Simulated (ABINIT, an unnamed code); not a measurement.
Planning a run of ABINIT 10.8.3 on GeSe (Pnma). The input:

```
acell 3*1.0 Angstrom
rprim 
  10.790000000000 0.000000000000 0.000000000000
  0.000000000000 3.820000000000 0.000000000000
  0.000000000000 0.000000000000 4.380000000000
ntypat 2
znucl 32 34
natom 8
typat 1 1 1 1 2 2 2 2
xred 
  0.121000000000 0.750000000000 0.894000000000
  0.621000000000 0.750000000000 0.606000000000
  0.379000000000 0.250000000000 0.394000000000
  0.879000000000 0.250000000000 0.106000000000
  0.852000000000 0.750000000000 0.497000000000
  0.352000000000 0.750000000000 0.003000000000
  0.648000000000 0.250000000000 0.997000000000
  0.148000000000 0.250000000000 0.503000000000
pp_dirpath "pseudos"
pseudos "Ge.upf, Se.upf"
ecut 56
ngkpt 2 4 4
nshiftk 1
shiftk 0 0 0
kptopt 1
chksymbreak 0
iscf -2
irdden 1
istwfk *1
nband 150
nbdbuf 12
tolwfr 1e-09
nstep 60
prtvol 0
indata_prefix "in"
outdata_prefix "out"
tmpdata_prefix "tmp"
```

The database entry behind the starting cell differs from later determinations by our own check (about 0.3 % short), so it need not match the best structure at ambient conditions.

```sh
OMP_NUM_THREADS=1 mpirun -n 4 abinit run.abi > log
```

Question: How long will it take on 4 MPI ranks of Arm Neoverse V2, shared host, and how much memory?

It took 9.7 min; on shared hardware allow 4.8 min to 19 min. Peak host memory was 1.5 GiB.

[Paths, hosts, dates, memory and timing lines, banners, echoed tables and standing remarks are left out of the program output.]

[Logs are printed without paths, hosts, clocks, repeated set-up lines and the standing remarks that a program may print on its own settings, such as how far it seeks lower states.]

[Runs of the session that timed out or met a known fault of the program may be left out.]

[Hosts, paths, dates, database ids (printed as entryN), source tags and the programs' standing remarks are cut or masked in the printed files.]

[G0W0 gaps are taken among the corrected bands and points alone; a level outside them can change the order at an edge.]

[Where the unnamed code stands beside ABINIT at settings called matched, ABINIT's density can come from a denser mesh and the files from another edition; pairs whose starting gaps differed by over 0.03 eV were left out, so agreement reads better than it is.]
